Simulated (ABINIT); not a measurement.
# Calcium (Fm-3m): phonons and their coupling to the electrons, part 2 of 5

Aim: phonons of metallic Calcium (Fm-3m) and how strongly they couple to the electrons.

ABINIT 10.8.3; DFT LDA, scalar-relativistic, plane waves, PseudoDojo norm-conserving pseudopotentials.

So far. Step 3 (Relaxation): The volume changes by -12.7 % in this run and stands -12.7 % from the first cell. The relaxed cell has a = 5.342 Å (conventional setting).

## Step 5: Linear response at Γ

At q = 0 one unit cell holds all displacements. The response is solved for single atoms along the cell's directions, and symmetry skips those that follow from others. The crystal is treated as a metal, which screens a static field, so no field response is asked.

The input, dfpt_gamma.abi:

```

# common to the responses
getwfk_filepath "gso_WFK"
kptopt 2
nqpt 1
qpt 0.0 0.0 0.0
asr 0
chneut 0

# displacements
rfphon 1
rfatpol 1 1
rfdir 1 1 1
tolvrs 1.0d-10
prtwf 0
prtpot 1

# basis, mesh and filling
ecut 30.0
ngkpt 8 8 8
nshiftk 1
shiftk 0.0 0.0 0.0
istwfk *1
occopt 7
tsmear 0.01
nband 11
nstep 100
diemac 1000000.0
prtebands 0
prtgsr 0

# cell and atoms
acell 7.137991092 7.137991092 7.137991092
rprim 
    0.0 0.7071067812 0.7071067812
    0.7071067812 0.0 0.7071067812
    0.7071067812 0.7071067812 0.0
ntypat 1
znucl 20
natom 1
typat 1
xred 
    0.0 0.0 0.0
pp_dirpath "./pseudo"
pseudos "Ca.upf"
```

On the command line:

```
$ OMP_NUM_THREADS=1 mpirun -n 4 abinit dfpt_gamma.abi > dfpt_gamma.log
```

Numbers of over 12 decimals in the logs are rounded to 6 here.

dfpt_gamma.abo, the main output file:

```text
[banners, grids, parts of the stress and lines that vanish by symmetry left out]
- input  file    -> dfpt_gamma.abi
- output file    -> dfpt_gamma.abo
- root for input  files -> dfpt_gammai
- root for output files -> dfpt_gammao

 Symmetries : space group Fm -3 m (#225); Bravais cF (face-center cubic)
================================================================================
 Values of the parameters that define the memory need of the present run (RF).
     intxc =       0      iscf =       7    lmnmax =       6     lnmax =       6
     mgfft =      36  mpssoang =       3    mqgrid =    3001     natom =       1
  nloc_mem =       1    nspden =       1   nspinor =       1    nsppol =       1
      nsym =      48    n1xccc =    2501    ntypat =       1    occopt =       7
   xclevel =       1
-    mband =          11        mffmem =           1         mkmem =          65
-   mkqmem =          65        mk1mem =          65           mpw =        2044
      nfft =       46656          nkpt =         260
- my_mband =          11
================================================================================
================================================================================

--------------------------------------------------------------------------------
------------- Echo of variables that govern the present computation ------------
--------------------------------------------------------------------------------
-
- outvars: echo of selected default values
-   iomode0 =  0 , fftalg0 =312 , wfoptalg0 =  0
-
- outvars: echo of global parameters not present in the input file
-  max_nthreads =    1
-
 -outvars: echo values of preprocessed input variables --------
            acell      7.1379910920E+00  7.1379910920E+00  7.1379910920E+00 Bohr
              amu      4.00780000E+01
              asr           0
           chneut           0
             ecut      3.00000000E+01 Hartree
-          fftalg         312
           istwfk        1    0    0    0    1    0    0    0    0    0
                         0    0    0    0    0    0    0    0    0    0
                         0    0    0    0    0    0    0    0    0    1
                         0    0    0    1    0    0    0    0    0    0
                         0    0    0    0    0    0    0    0    0    0
                       outvar_i_n : Printing only first  50 k-points.
              ixc       -1012
              kpt      0.00000000E+00  0.00000000E+00  0.00000000E+00
                       1.25000000E-01  0.00000000E+00  0.00000000E+00
                       2.50000000E-01  0.00000000E+00  0.00000000E+00
                       3.75000000E-01  0.00000000E+00  0.00000000E+00
                       [...]
                       outvar_i_n : Printing only first  50 k-points.
           kptopt           2
         kptrlatt        8    0    0      0    8    0      0    0    8
          kptrlen      5.71039287E+01
P           mkmem          65
P          mkqmem          65
P          mk1mem          65
            natom           1
            nband          11
           nbdbuf           2
            ngfft          36      36      36
             nkpt         260
             nqpt           1
            nstep         100
             nsym          48
           ntypat           1
              occ      2.000000  2.000000  2.000000  2.000000  2.000000  0.000000
                       0.000000  0.000000  0.000000  0.000000  0.000000
                       2.000000  2.000000  2.000000  2.000000  2.000000  0.000000
                       0.000000  0.000000  0.000000  0.000000  0.000000
                       [...]
                       prtocc : prtvol=0, do not print more k-points.
           occopt           7
        optdriver           1
        prtebands           0
           prtgsr           0
           prtpot           1
            prtwf           0
           rfphon           1
            rprim      0.0000000000E+00  7.0710678120E-01  7.0710678120E-01
                       7.0710678120E-01  0.0000000000E+00  7.0710678120E-01
                       7.0710678120E-01  7.0710678120E-01  0.0000000000E+00
          spgroup         225
           symrel      1  0  0   0  1  0   0  0  1      -1  0  0   0 -1  0   0  0 -1
                       0 -1  1   0 -1  0   1 -1  0       0  1 -1   0  1  0  -1  1  0
                      -1  0  0  -1  0  1  -1  1  0       1  0  0   1  0 -1   1 -1  0
                       0  1 -1   1  0 -1   0  0 -1       0 -1  1  -1  0  1   0  0  1
                       [...]
           tolvrs      1.00000000E-10
            typat      1
              wtk        0.00195    0.00391    0.00391    0.00391    0.00195    0.00391
                         0.00391    0.00391    0.00391    0.00391    0.00391    0.00391
                         0.00391    0.00391    0.00391    0.00391    0.00391    0.00391
                         0.00391    0.00391    0.00391    0.00391    0.00391    0.00391
                       [...]
                       outvars : Printing only first  50 k-points.
            znucl       20.00000

================================================================================

 chkinp: Checking input parameters for consistency.

================================================================================
== DATASET  1 ==================================================================
-   mpi_nproc: 4, omp_nthreads: 1 (-1 if OMP is not activated)

--- !DatasetInfo
iteration_state: {dtset: 1, }
dimensions: {natom: 1, nkpt: 260, mband: 11, nsppol: 1, nspinor: 1, nspden: 1, mpw: 2044, }
cutoff_energies: {ecut:  30.0, pawecutdg:  -1.0, }
electrons: {nelect:   1.00000000E+01, charge:   0.00000000E+00, occopt:   7.00000000E+00, tsmear:   1.00000000E-02, }
meta: {optdriver: 1, rfphon: 1, }
...

 mkfilename: getwfk from: gso_WFK

 Real(R)+Recip(G) space primitive vectors, cartesian coordinates (Bohr,Bohr^-1):
 R(1)=  0.0000000  5.0473219  5.0473219  G(1)= -0.0990624  0.0990624  0.0990624
 R(2)=  5.0473219  0.0000000  5.0473219  G(2)=  0.0990624 -0.0990624  0.0990624
 R(3)=  5.0473219  5.0473219  0.0000000  G(3)=  0.0990624  0.0990624 -0.0990624
 Unit cell volume ucvol=  2.5716568E+02 bohr^3
 Angles (23,13,12)=  6.00000000E+01  6.00000000E+01  6.00000000E+01 degrees
 setup1 : take into account q-point for computing boxcut.

 getcut: wavevector=  0.0000  0.0000  0.0000  ngfft=  36  36  36
         ecut(hartree)=     30.000   => boxcut(ratio)=   2.04551

--- Pseudopotential description ------------------------------------------------
- pspini: atom type   1  psp file is ./pseudo/Ca.upf

   1.25142451E+02                                ecore*ucvol(ha*bohr**3)
--------------------------------------------------------------------------------

 ==>  initialize data related to q vector <==

 The list of irreducible perturbations for this q vector is:
    1)    idir= 1    ipert=   1

================================================================================

 The perturbation idir=   2  ipert=   1 is
 symmetric of a previously calculated perturbation.
 So, its SCF calculation is not needed.

 The perturbation idir=   3  ipert=   1 is
 symmetric of a previously calculated perturbation.
 So, its SCF calculation is not needed.

--------------------------------------------------------------------------------
 Perturbation wavevector (in red.coord.)   0.000000  0.000000  0.000000
 Perturbation : displacement of atom   1   along direction   1
 Found     4 symmetries that leave the perturbation invariant.
 symkpt : the number of k-points, thanks to the symmetries,
 is reduced to    95 .

--------------------------------------------------------------------------------

--------------------------------------------------------------------------------

 dfpt_looppert : total number of electrons, from k and k+q
  fully or partially occupied states are    1.000000E+01 and    1.000000E+01.
 Initialisation of the first-order wave-functions :
  ireadwf=   0

--- !BeginCycle
iteration_state: {dtset: 1, }
solver: {iscf: 7, nstep: 100, nline: 4, wfoptalg: 0, }
tolerances: {tolvrs: 1.00E-10, }
...

     iter   2DEtotal(Ha)        deltaE(Ha) residm    vres2
-ETOT  1  0.857910     -2.256E+03 5.410E+00 3.072E+01
 ETOT  2  3.03216183371546E-03 -8.549E-01 2.799E-01 6.850E+00
 ETOT  3  1.72870894374455E-04 -2.859E-03 2.557E-02 1.775E+00
 ETOT  4 -1.28019305751081E-03 -1.453E-03 4.541E-03 2.701E-02
 ETOT  5 -1.30470388242543E-03 -2.451E-05 1.115E-03 6.592E-04
 ETOT  6 -1.30526739079073E-03 -5.635E-07 2.522E-04 1.908E-05
 ETOT  7 -1.30528222828730E-03 -1.484E-08 7.050E-05 8.301E-08
 ETOT  8 -1.30528226330284E-03 -3.502E-11 1.651E-05 2.938E-09
 ETOT  9 -1.30528226102911E-03  2.274E-12 4.659E-06 4.629E-11

 At SCF step    9       vres2   =  4.63E-11 < tolvrs=  1.00E-10 =>converged.
================================================================================

 ----iterations are completed or convergence reached----

 Mean square residual over all n,k,spin=   87.119E-10; max=  46.589E-07

 Thirteen components of 2nd-order total energy (hartree) are
 1,2,3: 0th-order hamiltonian combined with 1st-order wavefunctions
     kin0=   1.40107607E+03 eigvalue=   2.20496723E+02  local=  -1.17915696E+03
 4,5,6: 1st-order hamiltonian combined with 1st and 0th-order wfs
 loc psp =  -2.49576052E+03  Hartree=   6.15945569E+02     xc=  -1.40227117E+02
 note that "loc psp" includes a xc core correction that could be resolved
 7,8,9: eventually, occupation + non-local contributions
    edocc=   3.51845075E+02     enl0=   9.86716389E+02   enl1=  -2.01763097E+03
 1-9 gives the relaxation energy (to be shifted if some occ is /=2.0)
   erelax=  -2.25669575E+03
 10,11,12 Non-relaxation  contributions : frozen-wavefunctions and Ewald
 fr.local=   1.27251354E+03 fr.nonlo=   1.00881243E+03  Ewald=   0.00000000E+00
 13,14 Frozen wf xc core corrections (1) and (2)
 frxc 1  =  -1.96724903E+02  frxc 2 =   1.72093368E+02
 Resulting in :
 2DEtotal=   -0.1305282261E-02 Ha. Also 2DEtotal=   -0.355185397525E-01 eV
    (2DErelax=   -2.2566957461E+03 Ha. 2DEnonrelax=    2.2566944408E+03 Ha)
    (  non-var. 2DEtotal :   -1.3073397363E-03 Ha)

================================================================================

 ---- first-order wavefunction calculations are completed ----

 ==> Compute Derivative Database <==

  2nd-order matrix (non-cartesian coordinates, masses not included,
   asr not included )
     j1       j2             matrix element
  dir pert dir pert     real part     imaginary part

   1    1   1    1        -0.0013073573         0.0000000000
   1    1   2    1        -0.0006536787         0.0000000000
   1    1   3    1        -0.0006536787         0.0000000000
   1    1   2    3         0.0000000000         0.0000000000
   1    1   3    3         0.0000000000         0.0000000000

   2    1   1    1        -0.0006536787         0.0000000000
   2    1   2    1        -0.0013073573         0.0000000000
   2    1   3    1        -0.0006536787         0.0000000000
   2    1   1    3         0.0000000000         0.0000000000
   2    1   3    3         0.0000000000         0.0000000000

   3    1   1    1        -0.0006536787         0.0000000000
   3    1   2    1        -0.0006536787         0.0000000000
   3    1   3    1        -0.0013073573         0.0000000000
   3    1   1    3         0.0000000000         0.0000000000
   3    1   2    3         0.0000000000         0.0000000000

   1    3   2    1         0.0000000000         0.0000000000
   1    3   3    1         0.0000000000         0.0000000000

   2    3   1    1         0.0000000000         0.0000000000
   2    3   3    1         0.0000000000         0.0000000000

   3    3   1    1         0.0000000000         0.0000000000
   3    3   2    1         0.0000000000         0.0000000000

  Dynamical matrix, in cartesian coordinates,
   if specified in the inputs, asr has been imposed
     j1       j2             matrix element
  dir pert dir pert     real part    imaginary part

   1    1   1    1        -0.0000256592         0.0000000000
   1    1   2    1         0.0000000000         0.0000000000
   1    1   3    1         0.0000000000         0.0000000000

   2    1   1    1         0.0000000000         0.0000000000
   2    1   2    1        -0.0000256592         0.0000000000
   2    1   3    1        -0.0000000000         0.0000000000

   3    1   1    1         0.0000000000         0.0000000000
   3    1   2    1         0.0000000000         0.0000000000
   3    1   3    1        -0.0000256592         0.0000000000

  Phonon wavevector (reduced coordinates) :  0.00000  0.00000  0.00000
 Phonon energies in Hartree :
  -1.874080E-05 -1.874080E-05 -1.874080E-05
 Phonon frequencies in cm-1    :
- -4.113130E+00 -4.113130E+00 -4.113130E+00

== END DATASET(S) ==============================================================
================================================================================

 -outvars: echo values of variables after computation
            acell      7.1379910920E+00  7.1379910920E+00  7.1379910920E+00 Bohr
           etotal     -1.3052822610E-03
            fcart      0.0000000000E+00  0.0000000000E+00  0.0000000000E+00
           strten      0.0000000000E+00  0.0000000000E+00  0.0000000000E+00
================================================================================
```

Elapsed: 16 s, on 4 MPI ranks of Arm Neoverse V1, shared host; 63 s of CPU time.

With one atom there are acoustic modes alone, which should vanish; they come out at 4.11 cm⁻¹ in size, the error that the sum rule removes later.

## Step 6: Linear response on the mesh

Linear response treats each wavevector of the 4×4×4 mesh in the unit cell; the first-order potentials are kept for the electron-phonon matrix elements.

The input, dfpt_q.abi:

```
ndtset 7

# wavevectors
qpt1 0.25 0.0 0.0
qpt2 0.5 0.0 0.0
qpt3 0.25 0.25 0.0
qpt4 0.5 0.25 0.0
qpt5 -0.25 0.25 0.0
qpt6 0.5 0.5 0.0
qpt7 -0.25 0.5 0.25

# displacements
getwfk_filepath "gso_WFK"
getwfq_filepath "gso_WFK"
kptopt 3
nqpt 1
rfphon 1
rfatpol 1 1
rfdir 1 1 1
tolvrs 1.0d-10
prtwf 0
prtpot 1

# basis, mesh and filling
ecut 30.0
ngkpt 8 8 8
nshiftk 1
shiftk 0.0 0.0 0.0
istwfk *1
occopt 7
tsmear 0.01
nband 11
nstep 100
diemac 1000000.0
prtebands 0
prtgsr 0

# cell and atoms
acell 7.137991092 7.137991092 7.137991092
rprim 
    0.0 0.7071067812 0.7071067812
    0.7071067812 0.0 0.7071067812
    0.7071067812 0.7071067812 0.0
ntypat 1
znucl 20
natom 1
typat 1
xred 
    0.0 0.0 0.0
pp_dirpath "./pseudo"
pseudos "Ca.upf"
```

On the command line:

```
$ OMP_NUM_THREADS=1 mpirun -n 4 abinit dfpt_q.abi > dfpt_q.log
```

dfpt_q.abo, the main output file:

```text
[banners, grids, parts of the stress and lines that vanish by symmetry left out]
- input  file    -> dfpt_q.abi
- output file    -> dfpt_q.abo
- root for input  files -> dfpt_qi
[...]
DATASET    1 : space group Fm -3 m (#225); Bravais cF (face-center cubic)
[...]
nfft =       46656          nkpt =         512
[...]
DATASET    2 : space group Fm -3 m (#225); Bravais cF (face-center cubic)
[...]
nfft =       46656          nkpt =         512
[...]
DATASET    3 : space group Fm -3 m (#225); Bravais cF (face-center cubic)
[...]
nfft =       46656          nkpt =         512
[...]
DATASET    4 : space group Fm -3 m (#225); Bravais cF (face-center cubic)
[...]
nfft =       46656          nkpt =         512
[...]
DATASET    5 : space group Fm -3 m (#225); Bravais cF (face-center cubic)
[...]
nfft =       46656          nkpt =         512
[...]
DATASET    6 : space group Fm -3 m (#225); Bravais cF (face-center cubic)
[...]
nfft =       46656          nkpt =         512
[...]
DATASET    7 : space group Fm -3 m (#225); Bravais cF (face-center cubic)
[...]
nfft =       46656          nkpt =         512
[...]
== DATASET  1 ==================================================================
[...]
cutoff_energies: {ecut:  30.0, pawecutdg:  -1.0, }
[...]
Perturbation : displacement of atom   1   along direction   1
[...]
-ETOT  1   19.981588483377     -2.397E+03 6.096E+00 5.787E+05
 ETOT  2   8.855550     -1.113E+01 3.050E-01 2.469E+05
 ETOT  3  0.856222     -7.999E+00 1.132E-01 5.354E+02
 ETOT  4  0.838539     -1.768E-02 1.438E-02 3.243E+01
 ETOT  5  0.837236     -1.303E-03 8.177E-03 6.652E-01
[...]
At SCF step   13       vres2   =  2.18E-11 < tolvrs=  1.00E-10 =>converged.
[...]
Perturbation : displacement of atom   1   along direction   2
[...]
-ETOT  1   1.068876     -2.261E+03 6.678E+00 3.145E+01
[...]
At SCF step   10       vres2   =  9.19E-11 < tolvrs=  1.00E-10 =>converged.
[...]
Phonon wavevector (reduced coordinates) :  0.25000  0.00000  0.00000
 Phonon energies in Hartree :
[...]
Phonon frequencies in cm-1    :
-  5.444637E+01  5.444637E+01  1.215413E+02
[...]
== DATASET  2 ==================================================================
[...]
cutoff_energies: {ecut:  30.0, pawecutdg:  -1.0, }
[...]
- 20.00000  10.00000  180309                  znucl, zion, pspdat
[...]
Perturbation : displacement of atom   1   along direction   1
[...]
-ETOT  1   2.779482     -2.329E+03 7.909E+00 2.861E+03
[...]
At SCF step   10       vres2   =  5.85E-11 < tolvrs=  1.00E-10 =>converged.
[...]
Perturbation : displacement of atom   1   along direction   2
[...]
-ETOT  1   3.402090     -2.352E+03 6.745E+00 3.797E+03
[...]
ETOT  9   1.930156     -1.046E-11 3.906E-05 9.398E-10
 ETOT 10   1.930156      2.819E-11 6.032E-05 3.270E-11
 At SCF step   10       vres2   =  3.27E-11 < tolvrs=  1.00E-10 =>converged.
[...]
Phonon wavevector (reduced coordinates) : -0.25000  0.50000  0.25000
 Phonon energies in Hartree :
[...]
Phonon frequencies in cm-1    :
-  1.128867E+02  1.579253E+02  1.579253E+02
[...]
fcart7     0.0000000000E+00  0.0000000000E+00  0.0000000000E+00
       
================================================================================
```

Elapsed: 16 min, on 4 MPI ranks.

Read from the output:

```yaml
lowest_mode_on_the_q_mesh_acoustic_ones_at_the_zone_centre_apart: 54.45 cm⁻¹
```

Frequencies (cm⁻¹) before the sum rule at the irreducible wavevectors but Γ, which is solved apart; negative means imaginary. Frequencies by wavevector:

| q (fractions) | star | mode 1 | mode 2 | mode 3 |
| --- | --- | --- | --- | --- |
| 0.25 0 0 | 8 | 54.45 | 54.45 | 121.5 |
| 0.5 0 0 | 4 | 79.29 | 79.29 | 163.4 |
| 0.25 0.25 0 | 6 | 93.74 | 93.74 | 117 |
| 0.5 0.25 0 | 24 | 109.5 | 122.4 | 162.9 |
| -0.25 0.25 0 | 12 | 76.25 | 129.2 | 144.1 |
| 0.5 0.5 0 | 3 | 133.9 | 133.9 | 178.8 |
| -0.25 0.5 0.25 | 6 | 112.9 | 157.9 | 157.9 |

(Part 2 of 5 ends here.)

[Host names and launcher messages were left out of these logs when they were recorded.]

[Logs are printed without paths, hosts, clocks, repeated set-up lines and the standing remarks that a program may print on its own settings, such as how far it seeks lower states.]

[Hosts, paths, dates, database ids (printed as entryN), source tags and the programs' standing remarks are cut or masked in the printed files.]
